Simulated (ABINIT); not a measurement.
A series of runs on CaO (Lime).

```xyz
2
Lattice="0.0000 2.4065 2.4065 2.4065 0.0000 2.4065 2.4065 2.4065 0.0000" Properties=species:S:1:pos:R:3 pbc="T T T"
Ca    0.0000    0.0000    0.0000
O     2.4065    2.4065    2.4065
```

The cell and positions come from the Crystallography Open Database and are kept as given unless a step says otherwise.

Binding of the lowest exciton below the direct gap on several meshes. The term is the screened Coulomb energy of one cell of the mesh. Program: ABINIT 10.8.3.

| run | mesh cell's Coulomb term (eV) | binding (eV) |
| --- | --- | --- |
| 12×12×12 | 0.2977 | 0.360 |
| 8×8×8 | 0.4465 | 0.485 |
| 6×6×6 | 0.5953 | 0.622 |

Q: Fit the values against the mesh cell's Coulomb term by a straight line and predict the withheld run, 10×10×10 (mesh cell's Coulomb term = 0.3572). How good is the prediction?

Least squares: the means are x = 0.4465 and y = 0.489 eV; Σ(x − x̄)(y − ȳ) = 0.03892 and Σ(x − x̄)² = 0.0443, so the slope is 0.8786.

binding: 0.097 +0.8786 x eV, with an r.m.s. residual of 0.003 eV. It predicts 0.411 eV; the run gave 0.407 eV, a miss of −0.004 eV, 2 % of the range of the series. The prediction is good.

The binding follows the mesh's own term while the mesh is too coarse to resolve the exciton, and levels off only beyond that, so no converged binding can be read from this line.

Limits: not at the basis limit.

Measured cost of this study's runs, whether or not they are used above (ABINIT, PBE, CaO, 2 atoms, cutoff 36 Ha), all on 4 MPI ranks of Arm Neoverse V2, shared host:

| run | k-mesh | bands | empty bands | screening cutoff | wall time |
| --- | --- | --- | --- | --- | --- |
| SCF | 8×8×8 | – | – | – | 7.4 s |
| states at fixed density | 6×6×6 | 79 | – | – | 24 s |
| BSE | 6×6×6 | 9 | 1 | 3 Ha | 4.5 s |
| states at fixed density | 8×8×8 | 20 | – | – | 5.1 s |
| BSE | 8×8×8 | 9 | 1 | 3 Ha | 18 s |
| states at fixed density | 10×10×10 | 20 | – | – | 6.9 s |
| BSE | 10×10×10 | 9 | 1 | 3 Ha | 78 s |
| states at fixed density | 12×12×12 | 20 | – | – | 9.7 s |
| BSE | 12×12×12 | 9 | 1 | 3 Ha | 4.7 min |

Each time is that of one step. Some steps read the files of earlier runs, which need not all be listed here.

[Paths, hosts, dates, memory and timing lines, banners, echoed tables and standing remarks are left out of the program output.]

[Logs are printed without paths, hosts, clocks, repeated set-up lines and the standing remarks that a program may print on its own settings, such as how far it seeks lower states.]

[Runs of the session that timed out or met a known fault of the program may be left out.]

[Hosts, paths, dates, database ids (printed as entryN), source tags and the programs' standing remarks are cut or masked in the printed files.]

[G0W0 gaps are taken among the corrected bands and points alone; a level outside them can change the order at an edge.]

[Where the unnamed code stands beside ABINIT at settings called matched, ABINIT's density can come from a denser mesh and the files from another edition; pairs whose starting gaps differed by over 0.03 eV were left out, so agreement reads better than it is.]
